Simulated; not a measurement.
# The vacancy V_F in LiF (Fm-3m) at charge +1

How does the lattice of LiF (Fm-3m) respond to V_F at charge +1, and which states lie at the filling edge? The model is a cell of 54 host atoms with 1 F taken out.

Main program and level: unnamed code; plane-wave PAW DFT, PBEsol and HSE06; relaxation and single points of a defect supercell at fixed charge in a uniform background.

Report form: the programs' logs are mostly left out.

## (1) Set-up

The cell holds 53 atoms: 27 Li and 26 F. Its edges and angles: a = 8.499 Å, b = 8.499 Å, c = 8.499 Å, α = 60.0°, β = 60.0°, γ = 60.0°. It derives from LiF (space group Fm-3m). Nearest the centre at fractional (0.500, 0.500, 0.500): Li28 at 2.00 Å, Li32 at 2.00 Å, Li44 at 2.00 Å, Li34 at 2.00 Å, Li50 at 2.00 Å, Li46 at 2.00 Å, F12 at 2.83 Å, F16 at 2.83 Å. The cell carries charge +1.

Structure file:

```xyz
53
Lattice="0.0000 6.0099 6.0099 6.0099 0.0000 6.0099 6.0099 6.0099 0.0000" Properties=species:S:1:pos:R:3 pbc="T T T"
Li    0.0000    0.0000    0.0000
F     2.0033    2.0033    2.0033
Li    2.0033    2.0033    0.0000
F     4.0066    4.0066    2.0033
Li    4.0066    4.0066    0.0000
F     6.0099    6.0099    2.0033
Li    2.0033    0.0000    2.0033
F     4.0066    2.0033    4.0066
Li    4.0066    2.0033    2.0033
F     6.0099    4.0066    4.0066
Li    6.0099    4.0066    2.0033
F     8.0132    6.0099    4.0066
Li    4.0066    0.0000    4.0066
F     6.0099    2.0033    6.0099
Li    6.0099    2.0033    4.0066
F     8.0132    4.0066    6.0099
Li    8.0132    4.0066    4.0066
F    10.0165    6.0099    6.0099
Li    0.0000    2.0033    2.0033
F     2.0033    4.0066    4.0066
Li    2.0033    4.0066    2.0033
F     4.0066    6.0099    4.0066
Li    4.0066    6.0099    2.0033
F     6.0099    8.0132    4.0066
Li    2.0033    2.0033    4.0066
F     4.0066    4.0066    6.0099
Li    4.0066    4.0066    4.0066
Li    6.0099    6.0099    4.0066
F     8.0132    8.0132    6.0099
Li    4.0066    2.0033    6.0099
F     6.0099    4.0066    8.0132
Li    6.0099    4.0066    6.0099
F     8.0132    6.0099    8.0132
Li    8.0132    6.0099    6.0099
F    10.0165    8.0132    8.0132
Li    0.0000    4.0066    4.0066
F     2.0033    6.0099    6.0099
Li    2.0033    6.0099    4.0066
F     4.0066    8.0132    6.0099
Li    4.0066    8.0132    4.0066
F     6.0099   10.0165    6.0099
Li    2.0033    4.0066    6.0099
F     4.0066    6.0099    8.0132
Li    4.0066    6.0099    6.0099
F     6.0099    8.0132    8.0132
Li    6.0099    8.0132    6.0099
F     8.0132   10.0165    8.0132
Li    4.0066    4.0066    8.0132
F     6.0099    6.0099   10.0165
Li    6.0099    6.0099    8.0132
F     8.0132    8.0132   10.0165
Li    8.0132    8.0132    8.0132
F    10.0165   10.0165   10.0165
```

Screening for the image-charge correction: ε∞ = 2.09, ε0 = 9.46, from a response run on this crystal (DFPT, PBEsol) at that run's own cell.

The cell's shortest repeat is 8.5 Å.

## (2) Relaxation, PBEsol

Random displacements of about 0.05 Å break the site symmetry at the start, so that the relaxation can reach a distorted minimum if there is one. Forces are taken at one point at (¼, ¼, ¼). The cell holds 1 electron fewer than the neutral one, with a uniform background that keeps it neutral on the whole.

Contents of qp1.relax/input.yaml:

```yaml
crystal:
  lattice:
    - [0.0, 2.00329385, 2.00329385]
    - [2.00329385, 0.0, 2.00329385]
    - [2.00329385, 2.00329385, 0.0]
  atoms:
    - { symbol: Li, position: [0.0, 0.0, 0.0] }
    - { symbol: F, position: [0.5, 0.5, 0.5] }
  supercell: [3, 3, 3]
  defects: [{ vacancy: 27 }]
total_charge: 1
basis:
  ecutwfc: 420
  xc_grid: 2
hamiltonian:
  xc: pbesol
  pseudopotentials: { kind: paw, paw: { folder: soft_1 }, xc_functional: pbe }
kpoints:
  mp_grid: { grid: [1, 1, 1], shift: [0.25, 0.25, 0.25] }
scf:
  occupations: { method: fixed }
  max_iter: 60
output:
  forces: true
  charged_corrections:
    epsilon: 2.09
    static_epsilon: 9.46
    defect_position: [0.5, 0.5, 0.5]
relax:
  f_tol: 0.02
  max_steps: 60
  random_displacement: { amplitude: 0.05, seed: 1404 }
checkpoint:
  write: "../qp1.relax.run"
  compress: false
  write_wavefunctions: true
  write_every: 100000
```

The run is started by

```
$ dft run input.yaml --threads 4 --pin off --max-ram 14131MiB --backend cpu --events-out ev --progress --plain --runs-dir out
```

It took 16 s on 4 threads of Arm Neoverse V1, shared host; peak memory 0.77 GiB; 57 s of CPU time.

The steps of the relaxation:

```tsv
step	energy less that of the first step (eV)	largest force component (eV/Å)
1	0.0000	1.6693
2	-1.1882	0.6217
3	-1.4756	0.0334
4	-1.4781	0.0026
```

The atoms that moved most (Å, from the sites as typed, ahead of the random displacement, the mean shift of all atoms taken out):

```tsv
atom	dx	dy	dz	length
Li50	0.000	0.000	0.200	0.200
Li28	0.000	0.000	-0.200	0.200
Li34	0.200	0.000	0.000	0.200
Li32	0.000	-0.199	0.000	0.199
Li46	0.000	0.199	0.000	0.199
Li44	-0.199	0.000	0.000	0.199
F29	-0.042	-0.042	0.000	0.059
F33	-0.042	0.000	-0.042	0.059
```

The largest force component ends at 0.0026 eV/Å, within the tolerance of 0.02 eV/Å. The energy fell by 1.48 eV, counted from the randomly displaced start.

Neighbours of the ideal centre at the end:

```tsv
atom	distance (Å)
Li32	2.196
Li44	2.201
Li50	2.201
Li34	2.205
Li28	2.205
Li46	2.210
F26	2.768
F31	2.768
F10	2.771
F16	2.771
F43	2.772
F33	2.774
F22	2.774
F45	2.778
F12	2.778
F39	2.779
```

## (3) Geometry, HSE06

A change of functional changes the forces, most of all where a carrier localises, so the structure is relaxed again under HSE06.

The sampling is now the zone centre alone.

Contents of qp1.hrelax/input.yaml:

```yaml
crystal:
  checkpoint: "../qp1.relax.run"
  host: checkpoint
total_charge: 1
basis:
  ecutwfc: 420
  xc_grid: 2
hamiltonian:
  xc: hse06
  pseudopotentials: { kind: paw, paw: { folder: soft_1 } }
kpoints:
  mp_grid: { grid: [1, 1, 1] }
scf:
  occupations: { method: fixed }
  max_iter: 60
output:
  forces: true
  charged_corrections:
    epsilon: 2.09
    static_epsilon: 9.46
    defect_position: [0.5, 0.5, 0.5]
relax:
  f_tol: 0.03
  max_steps: 40
  escape_saddle: false
checkpoint:
  read: "../qp1.relax.run"
  write: "../qp1.hrelax.run"
  compress: false
  write_wavefunctions: true
  write_every: 100000
```

Run time: 49 s. Hardware: 4 threads; peak memory 0.93 GiB; 2.9 min of CPU time.

No atom moved by 0.005 Å in the relaxation.

The largest force component ends at 0.0242 eV/Å, within the tolerance of 0.03 eV/Å. The energy fell by 0.00 eV.

Neighbours of the ideal centre at the end:

```tsv
atom	distance (Å)
Li32	2.198
Li44	2.203
Li50	2.203
Li34	2.207
Li28	2.207
Li46	2.212
F26	2.767
F31	2.767
F10	2.770
F16	2.770
F43	2.771
F33	2.773
F22	2.774
F45	2.777
F12	2.777
F39	2.778
```

## (4) Single point on the relaxed structure

This run also reports how far each state near the gap is spread.

Contents of qp1.hyb/input.yaml:

```yaml
crystal:
  checkpoint: "../qp1.hrelax.run"
  host: checkpoint
total_charge: 1
basis:
  ecutwfc: 420
  xc_grid: 2
hamiltonian:
  xc: hse06
  pseudopotentials: { kind: paw, paw: { folder: soft_1 } }
kpoints:
  mp_grid: { grid: [1, 1, 1] }
scf:
  occupations: { method: fixed }
  max_iter: 60
output:
  forces: true
  charged_corrections:
    epsilon: 2.09
    static_epsilon: 9.46
    defect_position: [0.5, 0.5, 0.5]
  eigenvalues: true
  eigenstates: { localisation: true }
  populations: true
checkpoint:
  read: "../qp1.hrelax.run"
  write: "../qp1.hyb.run"
  compress: false
  write_wavefunctions: false
  write_every: 100000
```

Wall time 21 s (4 threads); peak memory 0.94 GiB; 76 s of CPU time.

States next to the filling edge at the first k-point, on the run's own zero (eigenstates.tsv). The participation number counts the atoms that a state is spread over, of 53; bands count from 0.

```tsv
spin	band	energy (eV)	occupation	participation	largest share on	share
both	125	-0.884	2.00	13.5	F2	0.14
both	126	-0.883	2.00	13.8	F4	0.13
both	127	-0.883	2.00	14.1	F8	0.13
both	128	-0.775	2.00	26.1	F2	0.06
both	129	-0.775	2.00	26.2	F4	0.06
both	130	-0.775	2.00	26.2	F47	0.06
both	131	8.627	0.00	12.8	Li28	0.11
both	132	11.287	0.00	49.8	Li1	0.03
both	133	12.367	0.00	39.3	F16	0.04
both	134	12.367	0.00	42.5	F47	0.04
both	135	12.367	0.00	39.9	F43	0.04
```

Under HSE06 at the zone centre alone, the highest filled state is spread over 26 of 53 atoms, and the lowest empty one, 9.40 eV above it, is spread over 13 of 53 atoms.

Löwdin populations of the atoms near the centre, and their excess over far atoms of the same element, which can also hold differences between inequivalent host sites (the log counts sites from 0):

```tsv
atom	distance from the centre (Å)	electrons	excess
Li32	2.20	2.193	-0.012
Li44	2.20	2.193	-0.012
Li50	2.20	2.194	-0.012
Li34	2.21	2.193	-0.012
Li28	2.21	2.194	-0.012
Li46	2.21	2.194	-0.012
F26	2.77	7.738	-0.003
F31	2.77	7.738	-0.003
```

## (5) Single point on the relaxed structure

The energy is taken again at one point at (¼, ¼, ¼), on the same structure.

The sampling is now one point at (¼, ¼, ¼).

qp1.hybq/input.yaml, as its differences from qp1.hyb/input.yaml of step 4:

```diff
@@ -11,3 +11,3 @@
 kpoints:
-  mp_grid: { grid: [1, 1, 1] }
+  mp_grid: { grid: [1, 1, 1], shift: [0.25, 0.25, 0.25] }
 scf:
@@ -22,7 +22,5 @@
   eigenvalues: true
-  eigenstates: { localisation: true }
-  populations: true
 checkpoint:
   read: "../qp1.hrelax.run"
-  write: "../qp1.hyb.run"
+  write: "../qp1.hybq.run"
   compress: false
```

Wall time 74 s (4 threads); peak memory 1.1 GiB.

Under HSE06 at one point at (¼, ¼, ¼) the largest force component on this structure is 0.02 eV/Å. Filled and empty levels lie 9.52 eV apart.

From the caveats of place-levels on the HSE06 run of this state at one point at (¼, ¼, ¼), each cut to its opening words:

- charge +1: how wide its charge is, is not read beside other atoms or cores, and a band state would take no correction
- charge +1: its alignment with the host at atomic sites is doubtful: the cell is too small to show whether the defect's potential has decayed: take a larger one

## (6) Summary of results

```json
{"charge": "+1", "total moment": "none, the run has no spin polarisation", "energy gained in the first finished relaxation of this state as set up": "1.48 eV, from the randomly displaced start", "largest displacement from the ideal sites (HSE06)": "0.20 Å, counted against the far atoms", "atoms nearest to the centre (HSE06)": "Li 2.20, Li 2.20, Li 2.20, Li 2.21, Li 2.21, Li 2.21 Å", "correction by place-levels, image charge and alignment (HSE06)": "0.12 eV", "highest filled state at the first k-point": "spread over 26 of 53 atoms", "lowest empty state at the first k-point": "9.40 eV above it, spread over 13 of 53 atoms"}
```

What this shows: At charge +1 the cell relaxes by 1.48 eV from its start (a figure that depends in part on that start) in its first finished relaxation; after the last one (HSE06) atoms stand up to 0.20 Å from the ideal sites; at the first k-point the highest filled state is spread over 26 of 53 atoms and the lowest empty one lies 9.40 eV above it. place-levels (HSE06) holds charge +1 at 0 μB, and puts (+1/0) at 7.62 eV above the valence top, with a gap of 11.55 eV. The energy fell by 1.478 eV from the randomly displaced start; against the sites as typed, Li50 ends farthest off, by 0.20 Å, once the mean shift is taken out. What this leaves open: one k-point off the zone centre stands for the whole zone; the images are only 8.5 Å apart.

[Logs are printed without paths, hosts, clocks, repeated set-up lines and the standing remarks that a program may print on its own settings, such as how far it seeks lower states.]

[Hosts, paths, dates, database ids (printed as entryN), source tags and the programs' standing remarks are cut or masked in the printed files.]

[A defect's name tells the site on which it was built; relaxed atoms can leave that site.]

[For some hosts the program warned that the k-mesh of the response run may be too coarse for force constants and the static dielectric constant; such warnings are not shown here.]
